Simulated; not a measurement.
# How LiH (Fm-3m) expands on warming

Wanted: α(T), C_P(T) and B(T) of LiH in the quasi-harmonic approximation.

What experiment has found for this phase:
- heat capacity C_P per formula unit 28.1 J/mol/K and bulk modulus 33.7 GPa near room temperature (given in “High-Throughput Prediction of Finite-Temperature Properties using the Quasi-Harmonic Approximation”, 2016, arXiv:1603.06924)

Main program and level: unnamed code; DFT LDA, scalar-relativistic, plane waves, PAW, in the first sound run; inputs show where later runs differ.

The database entry behind the starting cell differs from later determinations by our own check (the deuteride, about 0.2 % short), so it need not match the best structure at ambient conditions.

## Step 1: The starting structure

Symmetry: Fm-3m, No. 225, cubic system. Conventional cell: a = 4.074 Å, b = 4.074 Å, c = 4.074 Å, α = 90.00°, β = 90.00°, γ = 90.00°. Li has 6 H at 2.04 Å nearest. Nearest to H lie 6 Li at 2.04 Å. Farther neighbours are not listed.

## Step 2: Probe on a coarse mesh

A cheap single point shows whether the cell is a metal or an insulator and how far it is from rest; that sets the k-mesh and the occupations of what follows.

Contents of input.yaml:

```yaml
crystal:
  lattice:
    - [0.0, 2.03675, 2.03675]
    - [2.03675, 0.0, 2.03675]
    - [2.03675, 2.03675, 0.0]
  atoms:
    - { symbol: Li, position: [0.0, 0.0, 0.0] }
    - { symbol: H, position: [0.5, 0.5, 0.5] }
kpoints:
  mp_grid: { grid: [8, 8, 8] }
hamiltonian:
  xc: lda
scf:
  occupations: { method: gaussian, width: 0.1 }
output:
  forces: true
  stress: true
  eigenvalues: true
```

Run with:

```console
dft run input.yaml --threads 4 --pin off --max-ram 16384MiB --backend cpu --events-out ev --progress --plain --runs-dir out
```

Numbers of over 12 decimals in the logs are rounded to 6 here.

What it wrote:

```text
Engine: dft, x86_64-unknown-linux-gnu
Pseudopotentials: kind: paw
Pseudopotential: Li, paw, valence charge 3, recommended cutoff 420 eV (normal), Li.paw
Pseudopotential: H, paw, valence charge 1, recommended cutoff 420 eV (normal), H.paw
Functional definition: SPW92
  exchange = slater_x
  correlation = pw_c
Crystal: 2 atoms, lattice volume = 16.898 Å³
Basis set: ecut = 420 eV, 331 PW (Γ)
Bands: 6, of which v1, the nominal top of the filled ones, is band 2 counted from 1 (1 counted from 0)
Symmetry: 48 space group operations
Space group: Fm-3m (ITA 225), of the structure as read, at distance tolerance 2.6e-5 Å
k-points: 29 of 512
Non-local potential: Li, projectors of the file, l = 0: 3, l = 1: 2, l = 2: 1
Non-local potential: H, projectors of the file, l = 0: 2, l = 1: 1
PAW form: soft (Blöchl's): semilocal exchange-correlation on the pseudo side does not see the compensation charge
PAW one-centre angular grid: Li, 110 points (default); XC on 64 Gauss nodes
PAW one-centre angular grid: H, 110 points (default); XC on 64 Gauss nodes
Initial density: superposition of atomic densities (neutral atoms: chi_scale 0, normalization atom), corrected by the library's trained network
Initial wavefunctions: pseudopotential atomic-orbital guess
Functional: x = slater, c = lda
SCF iter   1: F=—  HF=-218.197325 eV  |F-HF|=—  |Δ(HF+E_count)|=         —  Δρ=1.22e-2  dr2=1.64e-2  ethr=1.77e-3  ⟨swp⟩=3.2  Hψ=1326  notcnv=0
preconditioner: auto → none  [insulator: Δε(μ)=2.520 eV  Ē_g=13.423 eV  σ=0.100 eV  W_gap=1.00  n_scr=0 (ndim 8)  ℏωp=12.8 eV  f_vac=0.000  D(μ)=0.00/eV (n_scr^D=0)  ε∞_Penn≈1.9]
SCF iter   2: F=—  HF=-218.188270 eV  |F-HF|=—  |Δ(HF+E_count)|=   9.06e-3  Δρ=4.08e-3  dr2=1.67e-3  ethr=4.10e-4  ⟨swp⟩=1.1  Hψ=410  notcnv=0
SCF iter   3: F=—  HF=-218.186957 eV  |F-HF|=—  |Δ(HF+E_count)|=   1.31e-3  Δρ=1.58e-4  dr2=1.78e-6  ethr=4.18e-5  ⟨swp⟩=2.1  Hψ=215  notcnv=0
SCF iter   4: F=—  HF=-218.186956 eV  |F-HF|=—  |Δ(HF+E_count)|=   6.31e-7  Δρ=2.04e-5  dr2=5.49e-8  ethr=4.44e-8  ⟨swp⟩=2.2  Hψ=227  notcnv=0
iter 5 did not close the SCF: its close was put off for the readings that it lacked (scf_convergence_deferred on its scf_iter line)
SCF iter   5: F=-218.186956 eV  HF=-218.186956 eV  |F-HF|=1.13e-10  |Δ(HF+E_count)|=   3.17e-8  Δρ=1.71e-6  dr2=2.77e-10  ethr=1.37e-9  ⟨swp⟩=1.1  Hψ=179  notcnv=0
SCF iter   6: F=-218.186956 eV  HF=-218.186956 eV  |F-HF|=2.56e-13  |Δ(HF+E_count)|=  1.48e-10  Δρ=1.23e-7  dr2=9.82e-13  ethr=6.92e-12  ⟨swp⟩=1.1  Hψ=491  notcnv=0
SCF 1 converged in 6 iterations: F = -218.186956 eV  dr2 = 9.82e-13
  greatest PAW one-centre occupation: 1.000 electrons in one spin orbital (limit 2), on the Li atom at site 0 (counted from 0), in its partial waves of l = 0
SCF converged after 6 iterations
Free energy (F): -218.186956 eV
Harris-Foulkes:  -218.186956 eV  (|F-HF|=2.56e-13)
Internal energy: -218.186956 eV  (E = F + TS)
E sigma→0 (E₀):  -218.186956 eV
Fermi energy:    1.796924 eV
--- Per-component energies (eV) ---
  E_band       = -89.656436
  E_kinetic    = 35.025770
  E_local      = -125.410042  (includes V_loc(G=0)·N_el)
  E_nonlocal   = -31.700996
  E_hartree    = 34.977313
  E_xc         = -19.541927
  E_vxc        = -25.490521  (∫ρ·V_xc dr)
  E_paw        = -18.943190  (= ΣΔE_a)
  E_vpaw       = -12.034310  (= ΣTr[D̂ρ^β])
  E_aug_tail   = -0.000968  (compensation charges beyond the density's cutoff)
  E_ewald      = -92.592916
  E_smearing   = -0.000000  (= −TS)
  E_closure    = -0.000000  (closes the sum)
  Σ components = -218.186956   (vs F -218.186956, Δ=0.00e0)
--- Forces (eV/Å), atoms counted from 1 ---
  atom   1  Li    -0.00000000     0.00000000     0.00000000
  atom   2  H      0.00000000    -0.00000000    -0.00000000
  max |Σ_I F_I| component: 9.59e-31 eV/Å
--- Stress (GPa, compression-positive) ---
       -4.080787       0.000000      -0.000000
        0.000000      -4.080787       0.000000
        0.000000       0.000000      -4.080787
  P = ⅓ Tr σ = -4.0808 GPa (-40.808 kbar)
--- Band table (eV; the first three rows and the last of 29) ---
  k-point 0: bands = ["-43.0030", "-4.9088", "15.9845", "17.3948", "17.3948", "17.3948"]
  k-point 1: bands = ["-42.9967", "-4.6403", "13.7115", "16.3124", "16.8804", "16.8804"]
  k-point 2: bands = ["-42.9812", "-3.8687", "9.6704", "14.9272", "16.2125", "16.2125"]
  k-point 28: bands = ["-42.9458", "0.2388", "5.3343", "5.3343", "11.5760", "17.1940"]
```

Wall time 1 s (4 threads of Intel Xeon 6975P-C (Granite Rapids), shared host); peak memory 0.3 GiB.

This step gave:

* pressure: -4.081 GPa
* gap on the k-mesh: 2.656 eV
* volume per atom: 8.449 Å³

The start is under -4.1 GPa at this level and looks like an insulator or semiconductor on this mesh.

## Step 3: Relaxation

The vibrations must be taken about the equilibrium of this functional, not about the starting cell, so the structure is relaxed.

input.yaml, the sections that differ from step 2:

```yaml
kpoints:
  mp_grid: { grid: [10, 10, 10] }
scf:
  occupations: { method: gaussian, width: 0.02 }
output:
  forces: true
  stress: true
  eigenvalues: true
  write_density: true
  write_potential: true
  elf: true
  volumetric_format: npy
relax:
  adjacent_minimum: "off"
  f_tol: 0.005
  max_steps: 80
  cell: { stress_tol: 0.05 }
# crystal, hamiltonian: as in step 2
```

What it wrote:

```text
[...]
Crystal: 2 atoms, lattice volume = 16.898 Å³
Basis set: ecut = 420 eV, 331 PW (Γ)
Bands: 6, of which v1, the nominal top of the filled ones, is band 2 counted from 1 (1 counted from 0)
Symmetry: 48 space group operations
[...]
k-points: 47 of 1000
[...]
SCF iter   1: F=—  HF=-218.197468 eV  |F-HF|=—  |Δ(HF+E_count)|=         —  Δρ=1.22e-2  dr2=1.64e-2  ethr=1.77e-3  ⟨swp⟩=4.1  Hψ=2285  notcnv=0
[...]
SCF iter   6: F=-218.187068 eV  HF=-218.187068 eV  |F-HF|=2.27e-13  |Δ(HF+E_count)|=  1.01e-10  Δρ=9.19e-8  dr2=5.65e-13  ethr=1.94e-11  ⟨swp⟩=3.0  Hψ=936  notcnv=0
the search or the solves at the SCF's close seem to have found levels that the self-consistency loop had missed (the run counts 1). By its estimate they hold under 1e-12 electrons; where the run keeps them, the occupations were computed again with them
SCF 1 converged in 6 iterations: F = -218.187068 eV  dr2 = 5.65e-13
[...]
relax step   1: F+E_penalty+E_count = -218.18706751 eV  Δ(F+E_penalty+E_count) = +0.000e0 eV  max|allowed force component| = 3.172e-30 eV/Å  Δτ_max = 0.0000 Å  P = -4.085 GPa  Ω = 16.898 Å³  (6 SCF iters, accepted)
Crystal: 2 atoms, lattice volume = 15.401 Å³
Basis set: ecut = 420 eV, 307 PW (Γ)
[...]
iter 1 solved again at ethr=1.15e-4 eV; its pass at ethr=3.10e-3 eV (dr2=4.61e-3 eV) is discarded
[...]
SCF iter   5: F=-218.213465 eV  HF=-218.213465 eV  |F-HF|=1.27e-11  |Δ(HF+E_count)|=  9.01e-10  Δρ=5.88e-7  dr2=2.85e-11  ethr=9.62e-11  ⟨swp⟩=3.1  Hψ=937  notcnv=0
SCF 2 converged in 5 iterations: F = -218.213465 eV  dr2 = 2.85e-11
relax step   2: F+E_penalty+E_count = -218.21346518 eV  Δ(F+E_penalty+E_count) = -2.640e-2 eV  max|allowed force component| = 8.957e-31 eV/Å  Δτ_max = 0.0000 Å  P = -1.158 GPa  Ω = 15.401 Å³  energy of the carried Pulay correction = +9.388e-4 eV  (5 SCF iters, dr2 threshold 2.00e-7 eV, accepted)
Crystal: 2 atoms, lattice volume = 14.880 Å³
Basis set: ecut = 420 eV, 283 PW (Γ)
[...]
SCF iter   4: F=-218.215443 eV  HF=-218.215443 eV  |F-HF|=2.89e-10  |Δ(HF+E_count)|=   2.05e-7  Δρ=3.32e-6  dr2=1.16e-9  ethr=5.00e-9  ⟨swp⟩=6.9  Hψ=1600  notcnv=0
SCF 3 converged in 4 iterations: F = -218.215443 eV  dr2 = 1.16e-9
relax step   3: F+E_penalty+E_count = -218.21544272 eV  Δ(F+E_penalty+E_count) = -1.978e-3 eV  max|allowed force component| = 1.931e-30 eV/Å  Δτ_max = 0.0000 Å  P = +0.189 GPa  Ω = 14.880 Å³  energy of the carried Pulay correction = +1.286e-3 eV  (4 SCF iters, dr2 threshold 2.00e-7 eV, accepted)
[...]
relax step   4: F+E_penalty+E_count = -218.21543504 eV  Δ(F+E_penalty+E_count) = +7.684e-6 eV  max|allowed force component| = 4.427e-31 eV/Å  Δτ_max = 0.0000 Å  P = -0.007 GPa  Ω = 14.951 Å³  energy of the carried Pulay correction = +1.238e-3 eV  (3 SCF iters, dr2 threshold 8.96e-8 eV, accepted)
[...]
SCF iter   4: F=-218.214454 eV  HF=-218.214454 eV  |F-HF|=3.41e-13  |Δ(HF+E_count)|=  6.71e-10  Δρ=9.08e-8  dr2=2.37e-13  ethr=1.00e-12  ⟨swp⟩=4.1  Hψ=710  notcnv=0
SCF 5 converged in 4 iterations: F = -218.214454 eV  dr2 = 2.37e-13
relax step   5: F+E_penalty+E_count = -218.21445412 eV  Δ(F+E_penalty+E_count) = +9.809e-4 eV  max|allowed force component| = 5.069e-31 eV/Å  Δτ_max = 0.0000 Å  P = -0.050 GPa  Ω = 14.951 Å³  stress off target by 4.97e-2 GPa  SCF on the basis re-selected at this cell (its energy is not comparable with the rows above)  (4 SCF iters)
basis re-selected at this cell: Δ(F+E_penalty+E_count) = +9.809e-4 eV, ΔP = -0.043 GPa vs the last step (what re-selecting the basis moved, of the pressure what is left beyond the Pulay correction that the steps carried, after the strain that the cell walked since its last selection, with what the two solves' SCF thresholds leave and, on support functions, any second-order correction that the steps lacked; it is no m [...]
SCF converged after 4 iterations
Free energy (F): -218.214454 eV
[...]
Internal energy: -218.214454 eV  (E = F + TS)
E sigma→0 (E₀):  -218.214454 eV
Fermi energy:    2.406086 eV
[...]
--- Stress (GPa, compression-positive) ---
       -0.049705       0.000000       0.000000
        0.000000      -0.049705       0.000000
        0.000000       0.000000      -0.049705
  P = ⅓ Tr σ = -0.0497 GPa (-0.497 kbar)
--- Band table (eV; the first three rows and the last of 47) ---
[...]
--- Relaxed structure (4 steps of the walk, 4 accepted, 1 SCFs on fresh bases) ---
  F+E_penalty+E_count = -218.21445412 eV   max|allowed force component| = 5.069e-31 eV/Å   (the final SCF, on the basis selected at the relaxed cell)
  cell:  # Å, volume = 14.9507 Å³
    - [0, 1.955289, 1.955289]
    - [1.955289, 0, 1.955289]
    - [1.955289, 1.955289, 0]
  atoms:
    - { symbol: Li, position: [0, 0, 0] }
    - { symbol: H, position: [0.5, 0.5, 0.5] }
```

Elapsed: 1.5 s, on 4 threads; peak memory 0.34 GiB; 2.4 s of CPU time.

Step by step:

```
step  energy less that of the first step (eV)  largest force component (eV/Å)  pressure (GPa)  volume (Å³)
   1                                   0.0000                          0.0000           -4.09        16.90
   2                                  -0.0264                          0.0000           -1.16        15.40
   3                                  -0.0284                          0.0000            0.19        14.88
   4                                  -0.0284                          0.0000           -0.01        14.95
  5*                                  -0.0274                          0.0000           -0.05        14.95
```

Relaxation steps marked * repeat the geometry before them on a plane-wave basis chosen anew for their cell, so energy and pressure can jump there.

Forces are held to the 48 operations that the run works with; a distortion that breaks them can't arise in this run.

```
conventional cell, symmetrised  before  after   change
                         a (Å)   4.074  3.911   -4.0 %
                         b (Å)   4.074  3.911   -4.0 %
                         c (Å)   4.074  3.911   -4.0 %
              volume (Å³/atom)    8.45   7.48  -11.5 %
```

The relaxed structure:

```cif
data_structure
_symmetry_space_group_name_H-M 'P 1'
_symmetry_Int_Tables_number 1
_cell_length_a 2.7652
_cell_length_b 2.7652
_cell_length_c 2.7652
_cell_angle_alpha 60.000
_cell_angle_beta 60.000
_cell_angle_gamma 60.000
_cell_volume 14.95
loop_
_atom_site_label
_atom_site_type_symbol
_atom_site_fract_x
_atom_site_fract_y
_atom_site_fract_z
_atom_site_occupancy
Li1 Li 0.00000 0.00000 0.00000 1
H2 H 0.50000 0.50000 0.50000 1
```

Numbers from this step:

```
pressure          : -0.04971 GPa
gap on the k-mesh : 2.541 eV
volume per atom   : 7.475 Å³
```

Electrostatic potential energy in the ac plane of the conventional cell at fractional y = 0.000, with atoms of Li and H within 0.2 Å of it. With pseudopotentials it is smooth inside the atoms' cores, unlike the true potential.

Values in eV, 14 rows by 14 columns, each cell a mean:
```
-31 -22  -9   1   3   0 -19 -28 -10   2   3  -2 -14 -27
-17 -11  -2   2   4   3   0  -3   1   4   3   1  -6 -14
 -3  -1   2   3   4   4   3   3   3   4   4   3   1  -2
  2   3   4   4   3   2   1   1   2   3   4   4   3   3
  1   3   4   4   2  -2  -9 -11  -6   0   3   4   4   2
-17  -4   3   3  -1 -11 -22 -26 -18  -6   2   3   1 -10
-36 -17   1   2  -3 -17 -31 -35 -26 -11   1   3  -3 -28
-28 -10   2   3  -2 -14 -27 -31 -22  -9   1   3   0 -19
 -3   1   4   3   1  -6 -14 -17 -11  -2   2   4   3   0
  3   3   4   4   3   1  -2  -3  -1   2   3   4   4   3
  1   2   3   4   4   3   3   2   3   4   4   3   2   1
-11  -6   0   3   4   4   2   1   3   4   4   2  -2  -9
-26 -18  -6   2   3   1 -10 -17  -4   3   3  -1 -11 -22
-35 -26 -11   1   3  -3 -28 -36 -17   1   2  -3 -17 -31
```
Columns run along a (3.9 Å; values clipped at the 3rd and 97th percentile), rows up along c (3.9 Å), edges of the conventional cell, whose origin can differ from the input's. Atoms in or near the plane, at fractional coordinates: Li at (0.00, 0.00), Li at (0.50, 0.50), H at (0.50, 0.00), H at (0.00, 0.50).

ELF in the ac plane of the conventional cell at fractional y = 0.000, with atoms of Li and H within 0.2 Å of it. It is the smooth field of the valence electrons, not physical close to the nuclei.

Values in units of 1e-1, 14 rows by 14 columns, each cell a mean:
```
 9.2  6.5  1.4  2.2  8.0  9.8 10.0 10.0 10.0  9.6  5.6  1.0  3.4  8.2
 4.1  2.0  0.5  2.0  6.8  9.3  9.8  9.9  9.8  8.8  4.6  0.9  1.1  3.4
 1.0  0.9  1.0  1.7  4.1  6.8  8.0  8.3  7.8  5.8  2.6  1.1  0.9  1.0
 6.0  5.5  4.0  2.1  1.7  2.0  2.2  2.2  2.1  1.7  1.5  2.6  4.6  5.6
 9.7  9.3  7.9  4.0  1.0  0.5  1.4  2.1  1.1  0.5  1.7  5.8  8.8  9.6
10.0  9.9  9.3  5.5  0.9  2.0  6.5  7.6  5.0  1.1  2.1  7.8  9.8 10.0
10.0 10.0  9.7  6.0  1.0  4.1  9.2  9.7  7.6  2.1  2.2  8.3  9.9 10.0
10.0 10.0  9.6  5.6  1.0  3.4  8.2  9.2  6.5  1.4  2.2  8.0  9.8 10.0
 9.9  9.8  8.8  4.6  0.9  1.1  3.4  4.1  2.0  0.5  2.0  6.8  9.3  9.8
 8.3  7.8  5.8  2.6  1.1  0.9  1.0  1.0  0.9  1.0  1.7  4.1  6.8  8.0
 2.2  2.1  1.7  1.5  2.6  4.6  5.6  6.0  5.5  4.0  2.1  1.7  2.0  2.2
 2.1  1.1  0.5  1.7  5.8  8.8  9.6  9.7  9.3  7.9  4.0  1.0  0.5  1.4
 7.6  5.0  1.1  2.1  7.8  9.8 10.0 10.0  9.9  9.3  5.5  0.9  2.0  6.5
 9.7  7.6  2.1  2.2  8.3  9.9 10.0 10.0 10.0  9.7  6.0  1.0  4.1  9.2
```
Columns run along a (3.9 Å), rows up along c (3.9 Å), edges of the conventional cell, whose origin can differ from the input's. Atoms in or near the plane, at fractional coordinates: Li at (0.00, 0.00), Li at (0.50, 0.50), H at (0.50, 0.00), H at (0.00, 0.50).

Valence density in the ac plane of the conventional cell at fractional y = 0.000, with atoms of Li and H within 0.2 Å of it. It is the smooth field of the valence electrons, not physical close to the nuclei.

Ten steps, logarithmic in the rise over the least value, from '0' (0.1 e/Å³) to '9' (7.9 e/Å³), each cell a mean:
```
97302355421058
64001233320025
10000122110000
11000001000001
32100033200122
54210478620134
65311699831235
54210589730235
33200256400123
21100001000012
10000011100000
32001223210003
86201345421047
98312356531169
```
Columns run along a (3.9 Å), rows up along c (3.9 Å), edges of the conventional cell, whose origin can differ from the input's. Atoms in or near the plane, at fractional coordinates: Li at (0.00, 0.00), Li at (0.50, 0.50), H at (0.50, 0.00), H at (0.00, 0.50).

The relaxation ends with a pressure of -0.05 GPa.

(Part 1 of 5 ends here.)

[Logs are printed without paths, hosts, clocks, repeated set-up lines and the standing remarks that a program may print on its own settings, such as how far it seeks lower states.]

[Hosts, paths, dates, database ids (printed as entryN), source tags and the programs' standing remarks are cut or masked in the printed files.]

[A step with changed settings may run another functional than the one named; its input shows which.]
